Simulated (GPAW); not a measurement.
# Calculated records

```xyz
2
Lattice="0.000 2.736 2.736 2.736 0.000 2.736 2.736 2.736 0.000" Properties=species:S:1:pos:R:3 pbc="T T T" subject="AlP (F-43m): G0W0 with GPAW, start to end" method="DFT, PBE, plane waves, PAW (and 1 further level or step)" program="GPAW 26.7.0" settings_of_one_run="cutoff 450 eV, GPAW PAW setups 1.2.1 data release, 4×4×4 k-mesh, nbands 180" cost="4 runs, 30 s in all on 8 MPI ranks of Arm Neoverse V1, shared host (the runs of this entry)" notes="The cell and positions are those that the Materials Project relaxed with its own functionals (PBE, PBE+U or r2SCAN), kept fixed. Bands and cutoff are finite, so the gap is not at the basis limit. The miss can reach some tenths of an eV and take either sign; the mesh is an error of its own. The 4×4×4 mesh is coarse for this cell, which bears on the long-range parts of exchange and screening." pbe_gap="1.59 eV, indirect" g0w0_gap_on_the_mesh="2.35 eV" gw_settings="4×4×4 mesh, 170 bands, screening to 150 eV, Godby-Needs plasmon pole" known_limits="not at the basis limit; coarse k mesh"
Al    0.000    0.000    0.000
P     4.105    4.105    4.105
```

[Paths, hosts, dates, memory and timing lines, banners, echoed tables and standing remarks are left out of the program output.]

[Logs are printed without paths, hosts, clocks, repeated set-up lines and the standing remarks that a program may print on its own settings, such as how far it seeks lower states.]

[Runs of the session that timed out or met a known fault of the program may be left out.]

[Hosts, paths, dates, database ids (printed as entryN), source tags and the programs' standing remarks are cut or masked in the printed files.]
